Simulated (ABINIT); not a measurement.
# SrTiO3 (Tausonite): a self-consistent loop beyond G0W0, cycle by cycle, part 4 of 5

Aim: iterate the self-energy on SrTiO3 (Tausonite) and follow the gap from cycle to cycle.

ABINIT 10.8.3; PBE and many-body steps on it, plane waves. Known limits of the many-body steps: not at the basis limit; no spin-orbit coupling; coarse k mesh.

So far. Step 20 (QSGW, cycle 6): Against the cycle before, the gap moves by +0.035 eV.

## 21. Screening, 4×4×4 mesh, 116 bands, screening to 136.1 eV

This step: RPA screening on PBE, plane waves, norm-conserving pseudopotentials.

run.abi

```
acell 3*1.0 Angstrom
rprim 
  3.905280000000 0.000000000000 0.000000000000
  0.000000000000 3.905280000000 0.000000000000
  0.000000000000 0.000000000000 3.905280000000
ntypat 3
znucl 38 22 8
natom 5
typat 1 2 3 3 3
xred 
  0.500000000000 0.500000000000 0.500000000000
  0.000000000000 0.000000000000 0.000000000000
  0.500000000000 0.000000000000 0.000000000000
  0.000000000000 0.500000000000 0.000000000000
  0.000000000000 0.000000000000 0.500000000000
pp_dirpath "pseudos"
pseudos "Sr.upf, Ti.upf, O.upf"
ecut 38
ngkpt 4 4 4
nshiftk 1
shiftk 0 0 0
kptopt 1
chksymbreak 0
istwfk *1
occopt 1
irdwfk 1
optdriver 3
nband 116
ecuteps 5
inclvkb 2
awtr 1
symchi 1
gwcalctyp 28
mbpt_sciss 2.019 eV
nqptdm 1
qptdm 
  0 0 0
indata_prefix "in"
outdata_prefix "out"
tmpdata_prefix "tmp"
```

Started as:

```
OMP_NUM_THREADS=1 mpirun -n 8 abinit run.abi > log
```

The log of the run:

```text
.Version 10.8.3 of ABINIT. v10.8.2 released Aug 2026.

 Symmetries : space group Pm -3 m (#221); Bravais cP (primitive cubic)
[... echo of the input left out ...]
== DATASET  1 ==================================================================
-   mpi_nproc: 8, omp_nthreads: 1 (-1 if OMP is not activated)

--- !DatasetInfo
iteration_state: {dtset: 1, }
dimensions: {natom: 5, nkpt: 10, mband: 116, nsppol: 1, nspinor: 1, nspden: 1, mpw: 4632, }
cutoff_energies: {ecut:  38.0, pawecutdg:  -1.0, }
[...]
[... chi0 elements left out ...]
 For q-point:  0.000010 0.000020 0.000030
  dielectric constant =   4.9783
  dielectric constant without local fields =   5.2376

  Average fulfillment of the sum rule on Im[epsilon] for q-point    1 :     66.44  [%]
[... wings left out ...]
== END DATASET(S) ==============================================================
================================================================================

 -outvars: echo values of variables after computation  --------
           etotal      0.0000000000E+00
            nband         116
             nkpt          10
          spgroup         221
 [... the other variables as echoed above ...]

 Calculation completed.
```

It took 9.8 s on 8 MPI ranks of Arm Neoverse V2, shared host; peak memory 1.8 GiB; 78 s of CPU time.

Numbers from this step:

```yaml
eps_infinity_with_local_fields_on_this_mesh_along_the_program_s_q_direction: 4.978
the_same_without_local_fields: 5.238
plasma_frequency: 30.43 eV
plane_waves_in_the_screening_matrix: 203
```

This screening uses the functional's bands under a rigid shift, the mean opening of the cycle before.

## 22. Screening, 4×4×4 mesh, 116 bands, screening to 136.1 eV

This step: RPA screening on PBE from quasiparticle energies and orbitals, plane waves, norm-conserving pseudopotentials.

run.abi: that of step 21 with these lines changed.

```diff
@@ -32,7 +32,15 @@
 symchi 1
+irdqps 1
 gwcalctyp 28
-mbpt_sciss 2.019 eV
-nqptdm 1
+nqptdm 9
 qptdm 
-  0 0 0
+  0.2500000000 0.0000000000 0.0000000000
+  0.5000000000 0.0000000000 0.0000000000
+  0.2500000000 0.2500000000 0.0000000000
+  0.5000000000 0.2500000000 0.0000000000
+  0.5000000000 0.5000000000 0.0000000000
+  0.2500000000 0.2500000000 0.2500000000
+  0.5000000000 0.2500000000 0.2500000000
+  0.5000000000 0.5000000000 0.2500000000
+  0.5000000000 0.5000000000 0.5000000000
 indata_prefix "in"
```

mrgscr.stdin

```
2
merged
q0_SCR
out_SCR
1
```

Started as:

```
OMP_NUM_THREADS=1 mpirun -n 8 abinit run.abi > log; mrgscr < mrgscr.stdin
```

The log of the run:

```text
.Version 10.8.3 of ABINIT. v10.8.2 released Aug 2026.

 Symmetries : space group Pm -3 m (#221); Bravais cP (primitive cubic)
[... echo of the input left out ...]
== DATASET  1 ==================================================================
-   mpi_nproc: 8, omp_nthreads: 1 (-1 if OMP is not activated)

--- !DatasetInfo
iteration_state: {dtset: 1, }
dimensions: {natom: 5, nkpt: 10, mband: 116, nsppol: 1, nspinor: 1, nspden: 1, mpw: 4632, }
cutoff_energies: {ecut:  38.0, pawecutdg:  -1.0, }
[...]
q-point number  1        q = ( 0.250000, 0.000000, 0.000000) [r.l.u.]
--------------------------------------------------------------------------------
[... chi0 elements left out ...]
  Average fulfillment of the sum rule on Im[epsilon] for q-point    2 :     79.90  [%]

--------------------------------------------------------------------------------
  q-point number  2        q = ( 0.500000, 0.000000, 0.000000) [r.l.u.]
--------------------------------------------------------------------------------
[... chi0 elements left out ...]
  Average fulfillment of the sum rule on Im[epsilon] for q-point    3 :     73.48  [%]

 [... 7 further q-points ...]
```

Elapsed: 21 s, on 8 MPI ranks; peak memory 1.6 GiB; 2.8 min of CPU time.

Numbers from this step:

```
plasma frequency                    : 30.43 eV
plane waves in the screening matrix : 203
```

This screening reads the quasiparticle levels of the cycle before.

## 23. QSGW, cycle 7

This step: QSGW on PBE, plane waves, norm-conserving pseudopotentials.

run.abi: that of step 22 with these lines changed.

```diff
@@ -26,12 +26,10 @@
 irdwfk 1
-optdriver 3
+optdriver 4
 nband 116
-ecuteps 5
-inclvkb 2
-awtr 1
-symchi 1
-irdqps 1
 gwcalctyp 28
-nqptdm 9
-qptdm 
+ecutsigx 38
+symsigma 0
+nkptgw 10
+kptgw 
+  0.0000000000 0.0000000000 0.0000000000
   0.2500000000 0.0000000000 0.0000000000
@@ -45,2 +43,18 @@
   0.5000000000 0.5000000000 0.5000000000
+bdgw 
+  12 31
+  12 31
+  12 31
+  12 31
+  12 31
+  12 31
+  12 31
+  12 31
+  12 31
+  12 31
+ecuteps 5
+irdscr 1
+ppmodel 1
+irdqps 1
+rhoqpmix 0.3
 indata_prefix "in"
```

Started as:

```
OMP_NUM_THREADS=1 mpirun -n 8 abinit run.abi > log
```

The log of the run:

```text
.Version 10.8.3 of ABINIT. v10.8.2 released Aug 2026.

 Symmetries : space group Pm -3 m (#221); Bravais cP (primitive cubic)
[... echo of the input left out ...]
== DATASET  1 ==================================================================
-   mpi_nproc: 8, omp_nthreads: 1 (-1 if OMP is not activated)

--- !DatasetInfo
iteration_state: {dtset: 1, }
dimensions: {natom: 5, nkpt: 10, mband: 116, nsppol: 1, nspinor: 1, nspden: 1, mpw: 4632, }
cutoff_energies: {ecut:  38.0, pawecutdg:  -1.0, }
[...]
.  kptgw no:  3; Maximum DeltaE = (  -0.023   0.000) for band index: 13
[...]
.  kptgw no:  9; Maximum DeltaE = (  -0.007   0.001) for band index: 10
.  kptgw no: 10; Maximum DeltaE = (   0.047  -0.003) for band index:  1

== END DATASET(S) ==============================================================
================================================================================

 -outvars: echo values of variables after computation  --------
           etotal      0.0000000000E+00
            nband         116
             nkpt          10
          spgroup         221
 [... the other variables as echoed above ...]

 Calculation completed.
```

Elapsed: 2.8 min, on 8 MPI ranks; peak memory 4 GiB; 22 min of CPU time.

Numbers from this step:

- quasiparticle gap on the mesh: 3.661 eV
- gap of the density functional on the mesh: 1.908 eV
- k of the valence top: 0.5, 0.5, 0.5
- k of the conduction bottom: 0, 0, 0
- least direct quasiparticle gap on the computed points: 4.097 eV

Against the cycle before, the gap moves by +0.089 eV.

## 24. Screening, 4×4×4 mesh, 116 bands, screening to 136.1 eV

This step: RPA screening on PBE, plane waves, norm-conserving pseudopotentials.

run.abi

```
acell 3*1.0 Angstrom
rprim 
  3.905280000000 0.000000000000 0.000000000000
  0.000000000000 3.905280000000 0.000000000000
  0.000000000000 0.000000000000 3.905280000000
ntypat 3
znucl 38 22 8
natom 5
typat 1 2 3 3 3
xred 
  0.500000000000 0.500000000000 0.500000000000
  0.000000000000 0.000000000000 0.000000000000
  0.500000000000 0.000000000000 0.000000000000
  0.000000000000 0.500000000000 0.000000000000
  0.000000000000 0.000000000000 0.500000000000
pp_dirpath "pseudos"
pseudos "Sr.upf, Ti.upf, O.upf"
ecut 38
ngkpt 4 4 4
nshiftk 1
shiftk 0 0 0
kptopt 1
chksymbreak 0
istwfk *1
occopt 1
irdwfk 1
optdriver 3
nband 116
ecuteps 5
inclvkb 2
awtr 1
symchi 1
gwcalctyp 28
mbpt_sciss 2.104 eV
nqptdm 1
qptdm 
  0 0 0
indata_prefix "in"
outdata_prefix "out"
tmpdata_prefix "tmp"
```

The log of the run:

```text
.Version 10.8.3 of ABINIT. v10.8.2 released Aug 2026.

 Symmetries : space group Pm -3 m (#221); Bravais cP (primitive cubic)
[... echo of the input left out ...]
== DATASET  1 ==================================================================
-   mpi_nproc: 8, omp_nthreads: 1 (-1 if OMP is not activated)

--- !DatasetInfo
iteration_state: {dtset: 1, }
dimensions: {natom: 5, nkpt: 10, mband: 116, nsppol: 1, nspinor: 1, nspden: 1, mpw: 4632, }
cutoff_energies: {ecut:  38.0, pawecutdg:  -1.0, }
[...]
[... chi0 elements left out ...]
 For q-point:  0.000010 0.000020 0.000030
  dielectric constant =   4.9375
  dielectric constant without local fields =   5.1940

  Average fulfillment of the sum rule on Im[epsilon] for q-point    1 :     66.60  [%]
[... wings left out ...]
== END DATASET(S) ==============================================================
================================================================================

 -outvars: echo values of variables after computation  --------
           etotal      0.0000000000E+00
            nband         116
             nkpt          10
          spgroup         221
 [... the other variables as echoed above ...]

 Calculation completed.
```

Elapsed: 9.6 s, on 8 MPI ranks; peak memory 1.8 GiB.

This step gave:

| Quantity | Value |
| --- | --- |
| ε∞ with local fields, on this mesh, along the program's q direction | 4.938 |
| the same without local fields | 5.194 |
| plasma frequency | 30.43 eV |
| plane waves in the screening matrix | 203 |

This screening uses the functional's bands under a rigid shift, the mean opening of the cycle before.

## 25. Screening, 4×4×4 mesh, 116 bands, screening to 136.1 eV

This step: RPA screening on PBE from quasiparticle energies and orbitals, plane waves, norm-conserving pseudopotentials.

run.abi: that of step 24 with these lines changed.

```diff
@@ -32,7 +32,15 @@
 symchi 1
+irdqps 1
 gwcalctyp 28
-mbpt_sciss 2.104 eV
-nqptdm 1
+nqptdm 9
 qptdm 
-  0 0 0
+  0.2500000000 0.0000000000 0.0000000000
+  0.5000000000 0.0000000000 0.0000000000
+  0.2500000000 0.2500000000 0.0000000000
+  0.5000000000 0.2500000000 0.0000000000
+  0.5000000000 0.5000000000 0.0000000000
+  0.2500000000 0.2500000000 0.2500000000
+  0.5000000000 0.2500000000 0.2500000000
+  0.5000000000 0.5000000000 0.2500000000
+  0.5000000000 0.5000000000 0.5000000000
 indata_prefix "in"
```

mrgscr.stdin is that of step 22.

Started as:

```
OMP_NUM_THREADS=1 mpirun -n 8 abinit run.abi > log; mrgscr < mrgscr.stdin
```

The log of the run:

```text
.Version 10.8.3 of ABINIT. v10.8.2 released Aug 2026.

 Symmetries : space group Pm -3 m (#221); Bravais cP (primitive cubic)
[... echo of the input left out ...]
== DATASET  1 ==================================================================
-   mpi_nproc: 8, omp_nthreads: 1 (-1 if OMP is not activated)

--- !DatasetInfo
iteration_state: {dtset: 1, }
dimensions: {natom: 5, nkpt: 10, mband: 116, nsppol: 1, nspinor: 1, nspden: 1, mpw: 4632, }
cutoff_energies: {ecut:  38.0, pawecutdg:  -1.0, }
[...]
q-point number  1        q = ( 0.250000, 0.000000, 0.000000) [r.l.u.]
--------------------------------------------------------------------------------
[... chi0 elements left out ...]
  Average fulfillment of the sum rule on Im[epsilon] for q-point    2 :     79.93  [%]

--------------------------------------------------------------------------------
  q-point number  2        q = ( 0.500000, 0.000000, 0.000000) [r.l.u.]
--------------------------------------------------------------------------------
[... chi0 elements left out ...]
  Average fulfillment of the sum rule on Im[epsilon] for q-point    3 :     73.51  [%]

 [... 7 further q-points ...]
```

Run time: 21 s. Hardware: 8 MPI ranks; peak memory 1.6 GiB; 2.7 min of CPU time.

This step gave:

```yaml
plasma_frequency: 30.43 eV
plane_waves_in_the_screening_matrix: 203
```

This screening reads the quasiparticle levels of the cycle before.

## 26. QSGW, cycle 8

This step: QSGW on PBE, plane waves, norm-conserving pseudopotentials.

run.abi: that of step 25 with these lines changed.

```diff
@@ -26,12 +26,10 @@
 irdwfk 1
-optdriver 3
+optdriver 4
 nband 116
-ecuteps 5
-inclvkb 2
-awtr 1
-symchi 1
-irdqps 1
 gwcalctyp 28
-nqptdm 9
-qptdm 
+ecutsigx 38
+symsigma 0
+nkptgw 10
+kptgw 
+  0.0000000000 0.0000000000 0.0000000000
   0.2500000000 0.0000000000 0.0000000000
@@ -45,2 +43,18 @@
   0.5000000000 0.5000000000 0.5000000000
+bdgw 
+  12 31
+  12 31
+  12 31
+  12 31
+  12 31
+  12 31
+  12 31
+  12 31
+  12 31
+  12 31
+ecuteps 5
+irdscr 1
+ppmodel 1
+irdqps 1
+rhoqpmix 0.3
 indata_prefix "in"
```

Started as:

```
OMP_NUM_THREADS=1 mpirun -n 8 abinit run.abi > log
```

The log of the run:

```text
.Version 10.8.3 of ABINIT. v10.8.2 released Aug 2026.

 Symmetries : space group Pm -3 m (#221); Bravais cP (primitive cubic)
[... echo of the input left out ...]
== DATASET  1 ==================================================================
-   mpi_nproc: 8, omp_nthreads: 1 (-1 if OMP is not activated)

--- !DatasetInfo
iteration_state: {dtset: 1, }
dimensions: {natom: 5, nkpt: 10, mband: 116, nsppol: 1, nspinor: 1, nspden: 1, mpw: 4632, }
cutoff_energies: {ecut:  38.0, pawecutdg:  -1.0, }
[...]
.  kptgw no:  3; Maximum DeltaE = (   0.020   0.000) for band index:  4
[...]
.  kptgw no:  9; Maximum DeltaE = (   0.016  -0.000) for band index:  1
.  kptgw no: 10; Maximum DeltaE = (   0.019  -0.000) for band index: 11

== END DATASET(S) ==============================================================
================================================================================

 -outvars: echo values of variables after computation  --------
           etotal      0.0000000000E+00
            nband         116
             nkpt          10
          spgroup         221
 [... the other variables as echoed above ...]

 Calculation completed.
```

Run time: 2.8 min. Hardware: 8 MPI ranks; peak memory 4 GiB.

Numbers from this step:

| Property | Result |
| --- | --- |
| quasiparticle gap on the mesh | 3.706 eV |
| gap of the density functional on the mesh | 1.908 eV |
| k of the valence top | 0.5, 0.5, 0.5 |
| k of the conduction bottom | 0, 0, 0 |
| least direct quasiparticle gap on the computed points | 4.142 eV |

Against the cycle before, the gap moves by +0.045 eV.

## 27. Screening, 4×4×4 mesh, 116 bands, screening to 136.1 eV

This step: RPA screening on PBE, plane waves, norm-conserving pseudopotentials.

run.abi

```
acell 3*1.0 Angstrom
rprim 
  3.905280000000 0.000000000000 0.000000000000
  0.000000000000 3.905280000000 0.000000000000
  0.000000000000 0.000000000000 3.905280000000
ntypat 3
znucl 38 22 8
natom 5
typat 1 2 3 3 3
xred 
  0.500000000000 0.500000000000 0.500000000000
  0.000000000000 0.000000000000 0.000000000000
  0.500000000000 0.000000000000 0.000000000000
  0.000000000000 0.500000000000 0.000000000000
  0.000000000000 0.000000000000 0.500000000000
pp_dirpath "pseudos"
pseudos "Sr.upf, Ti.upf, O.upf"
ecut 38
ngkpt 4 4 4
nshiftk 1
shiftk 0 0 0
kptopt 1
chksymbreak 0
istwfk *1
occopt 1
irdwfk 1
optdriver 3
nband 116
ecuteps 5
inclvkb 2
awtr 1
symchi 1
gwcalctyp 28
mbpt_sciss 2.148 eV
nqptdm 1
qptdm 
  0 0 0
indata_prefix "in"
outdata_prefix "out"
tmpdata_prefix "tmp"
```

The log of the run:

```text
.Version 10.8.3 of ABINIT. v10.8.2 released Aug 2026.

 Symmetries : space group Pm -3 m (#221); Bravais cP (primitive cubic)
[... echo of the input left out ...]
== DATASET  1 ==================================================================
-   mpi_nproc: 8, omp_nthreads: 1 (-1 if OMP is not activated)

--- !DatasetInfo
iteration_state: {dtset: 1, }
dimensions: {natom: 5, nkpt: 10, mband: 116, nsppol: 1, nspinor: 1, nspden: 1, mpw: 4632, }
cutoff_energies: {ecut:  38.0, pawecutdg:  -1.0, }
[...]
[... chi0 elements left out ...]
 For q-point:  0.000010 0.000020 0.000030
  dielectric constant =   4.9167
  dielectric constant without local fields =   5.1718

  Average fulfillment of the sum rule on Im[epsilon] for q-point    1 :     66.68  [%]
[... wings left out ...]
== END DATASET(S) ==============================================================
================================================================================

 -outvars: echo values of variables after computation  --------
           etotal      0.0000000000E+00
            nband         116
             nkpt          10
          spgroup         221
 [... the other variables as echoed above ...]

 Calculation completed.
```

It took 9.5 s on 8 MPI ranks; peak memory 1.8 GiB; 76 s of CPU time.

This step gave:

```yaml
eps_infinity_with_local_fields_on_this_mesh_along_the_program_s_q_direction: 4.917
the_same_without_local_fields: 5.172
plasma_frequency: 30.43 eV
plane_waves_in_the_screening_matrix: 203
```

This screening uses the functional's bands under a rigid shift, the mean opening of the cycle before.

(Part 4 of 5 ends here.)

[Paths, hosts, dates, memory and timing lines, banners, echoed tables and standing remarks are left out of the program output.]

[Logs are printed without paths, hosts, clocks, repeated set-up lines and the standing remarks that a program may print on its own settings, such as how far it seeks lower states.]

[Runs of the session that timed out or met a known fault of the program may be left out.]

[Hosts, paths, dates, database ids (printed as entryN), source tags and the programs' standing remarks are cut or masked in the printed files.]

[G0W0 gaps are taken among the corrected bands and points alone; a level outside them can change the order at an edge.]

[Where the unnamed code stands beside ABINIT at settings called matched, ABINIT's density can come from a denser mesh and the files from another edition; pairs whose starting gaps differed by over 0.03 eV were left out, so agreement reads better than it is.]
